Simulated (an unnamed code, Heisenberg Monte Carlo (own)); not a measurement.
## Nickel: checking a spin model with pencil and paper

The couplings of Nickel come from one DFT run. What ordering temperature do they give in mean field, and can the program's values be reproduced by hand?

Program: the unnamed code. Level of theory: PBEsol; plane-wave spin-polarised DFT, collinear, default PAW files, exchange couplings from one run's states. Results are calculated unless marked as measured.

In doubt: couplings from runs with rigid moments are approximate, which bears on exchange couplings and what follows from them.

## (1) The starting structure

It takes space group Fm-3m (No. 225, cubic). The conventional cell has a = 3.524 Å, b = 3.524 Å, c = 3.524 Å, α = 90.00°, β = 90.00°, γ = 90.00°. Nearest to Ni lie 12 Ni at 2.49 Å.

## (2) Given

input.yaml reads:

```yaml
crystal:
  lattice:
    - [0.0, 1.761935, 1.761935]
    - [1.761935, 0.0, 1.761935]
    - [1.761935, 1.761935, 0.0]
  atoms:
    - { symbol: Ni, position: [0.0, 0.0, 0.0], spin: 0.6 }
magnetization:
  spin_polarized: true
kpoints:
  mp_grid: { grid: [16, 16, 16] }
  band_path:
    path:
      - [0.0, 0.0, 0.0]
      - [0.5, 0.0, 0.5]
      - [0.625, 0.25, 0.625]
      - [0.375, 0.375, 0.75]
      - [0.0, 0.0, 0.0]
      - [0.5, 0.5, 0.5]
      - [0.5, 0.25, 0.75]
    npoints: 11
hamiltonian:
  xc: pbesol
scf:
  occupations: { method: fermi_dirac, width: 0.1 }
  lower_state_search: "off"
output:
  write_bands: true
  eigenstates:
    nscf_kmesh: { grid: [16, 16, 16] }
    top_band: c13
    exchange_couplings: { magnetic: [{ species: Ni }] }
checkpoint:
  read: ground.run
```

Command:

```
$ dft run input.yaml --threads 4 --pin off --max-ram 8192MiB --backend cpu --events-out ev --progress --plain --runs-dir out
```

Numbers of over 12 decimals in the logs are rounded to 6 here.

The program printed:

```text
[...]
k-point 0 ↑: bands = [... 5 lower, 15.4535, 15.4535, 15.4535, 16.6150, 16.6150, 41.2751, 45.1939, 45.1939, ... 1 higher]
  k-point 1 ↑: bands = [... 5 lower, 15.4136, 15.4878, 15.4878, 16.6005, 16.6005, 40.7544, 43.3765, 44.7829, ... 1 higher]
  k-point 2 ↑: bands = [... 5 lower, 15.3084, 15.5741, 15.5741, 16.5729, 16.5729, 38.3949, 42.3173, 44.0795, ... 1 higher]
  k-point 144 ↓: bands = [... 5 lower, 15.3636, 15.3636, 17.1320, 18.2435, 25.6606, 25.6606, 27.9102, 28.8958, ... 1 higher]
[key lines of the parts left out:]
SCF converged after 2 iterations
Magnetization: 0.6105 μB (9.3053 up, 8.6947 down)
Free energy (F): -5804.981929 eV
Fermi energy:    17.863636 eV
```

Run time: 57 s. Hardware: 4 threads of Arm Neoverse V2, shared host; peak memory 0.78 GiB; 3.7 min of CPU time.

This run about the ferromagnetic state, at constrained moments, gave the couplings below. The convention is E = −Σ J_ij e_i·e_j over ordered pairs of unit vectors, so every pair counts twice and J > 0 favours parallel moments. The Ni atoms that carry the moments see the same couplings, so one of them stands for all; s is +1 for neighbours whose moment is parallel in this state and −1 for opposed ones.

| distance (Å) | neighbours z | s | J (meV) |
| --- | --- | --- | --- |
| 2.49 | 12 | +1 | 5.35 |
| 3.52 | 6 | +1 | -1.06 |
| 4.32 | 24 | +1 | 0.459 |
| 4.98 | 12 | +1 | -0.0584 |
| 5.57 | 24 | +1 | -0.0183 |
| 6.10 | 8 | +1 | -0.259 |
| 6.59 | 48 | +1 | 0.151 |
| 7.05 | 6 | +1 | -0.0213 |
| 7.48 | 24 | +1 | -0.0155 |
| 7.48 | 12 | +1 | -0.368 |

Shells beyond 7.48 Å are left out: from this cut on the running sum stays, over the next shells, within 2.5 % of the sum out to 10.0 Å, so closeness to the program's value is partly built in; the exercise shows the formula.

## (3) Mean-field temperature

In mean field each spin sees h = 2 J₀ m along its own direction, with J₀ = Σ z s J (the 2 comes from counting each pair twice). For classical unit spins m = coth x − 1/x with x = h/k_BT, which is x/3 for small x, so order sets in at k_BT = 2 J₀/3.

| distance (Å) | z × s × J | term (meV) | running J₀ (meV) | 2 J₀/3k_B (K) |
| --- | --- | --- | --- | --- |
| 2.49 | 12 × (+1) × (5.35) | 64.2 | 64.2 | 497 |
| 3.52 | 6 × (+1) × (-1.06) | -6.36 | 57.8 | 447 |
| 4.32 | 24 × (+1) × (0.459) | 11.0 | 68.9 | 533 |
| 4.98 | 12 × (+1) × (-0.0584) | -0.701 | 68.2 | 527 |
| 5.57 | 24 × (+1) × (-0.0183) | -0.439 | 67.7 | 524 |
| 6.10 | 8 × (+1) × (-0.259) | -2.07 | 65.6 | 508 |
| 6.59 | 48 × (+1) × (0.151) | 7.25 | 72.9 | 564 |
| 7.05 | 6 × (+1) × (-0.0213) | -0.128 | 72.8 | 563 |
| 7.48 | 24 × (+1) × (-0.0155) | -0.372 | 72.4 | 560 |
| 7.48 | 12 × (+1) × (-0.368) | -4.42 | 68.0 | 526 |

With k_B = 0.08617 meV/K: T = 2 × 67.98 / (3 × 0.08617) = 526 K. The program, summing all shells, gives 541 K.

## (4) A magnon energy

A small precession e_i ∝ exp(iq·R_i) about the ferromagnet obeys ħω(q) = (2g/μ)[J(0) − J(q)], without damping, with g = 2, μ = 0.6109 the moment in Bohr magnetons that a rotation carries, and J(q) = Σ J cos(q·R). At the point X, q = (0.500, 0.000, 0.500) in fractions of the reciprocal vectors:

| distance (Å) | z | Σ cos(q·R) | (z − Σ cos) × J (meV) |
| --- | --- | --- | --- |
| 2.49 | 12 | -4.00 | 85.6 |
| 3.52 | 6 | 6.00 | 0 |
| 4.32 | 24 | -8.00 | 14.7 |
| 4.98 | 12 | 12.00 | 0 |
| 5.57 | 24 | -8.00 | -0.586 |
| 6.10 | 8 | 8.00 | 0 |
| 6.59 | 48 | -16.00 | 9.66 |
| 7.05 | 6 | 6.00 | 0 |
| 7.48 | 24 | -8.00 | -0.496 |
| 7.48 | 12 | -4.00 | -5.89 |

The sum is 103 meV, so ħω = 4 × 103.0 / 0.6109 = 674 meV. The program's branch has 663 meV there.

## (5) Outcome

```
J₀ from the table                       : 68.0 meV
mean-field temperature by hand          : 526 K
mean-field temperature of the program   : 541 K
magnon at X, by hand and by the program : 674 and 663 meV
```

In words: The table gives J₀ = 68.0 meV and a mean-field temperature of 526 K, 2.7 % from the program's value. Summed by distance, the neighbours at 2.49 Å support the order most, with 64.2 meV. The negative terms, 7 of 10, work against the order and lower J₀ by 14.5 meV together. Fluctuations lower the estimate: 436 K by Tyablikov, 414 K by Monte Carlo (own code), smoothed heat-capacity peak and 464 K by its susceptibility peak, against 541 K in mean field.

To bear in mind: In sibling runs with other settings (the kind of rotation and the functional; 2 of 4 at rigid moments) the mean-field temperature, where this order stays the lowest by its couplings, runs from 383 to 816 K. This exercise is set only for crystals whose listed pairs give the program's mean-field value within 4 %, so that agreement is no test of the method. Temperatures are for classical spins of fixed length. Moments collapsed or turned in other starts, so a Heisenberg model is a rough guide here. The cell is a database entry; whether it is the phase that this substance takes at low temperature was not checked, so the results belong to this structure alone. The program's own search for lower states was off in the run that this rests on.

[Logs and program files are shortened in this print: banners, set-up blocks, solver, clock and traceback lines can be left out without a mark of their own.]

[Logs are printed without paths, hosts, clocks, repeated set-up lines and the standing remarks that a program may print on its own settings, such as how far it seeks lower states.]

[Hosts, paths, dates, database ids (printed as entryN), source tags and the programs' standing remarks are cut or masked in the printed files.]

[Where a cell is said to come from a database of computed structures, the database is the Materials Project.]
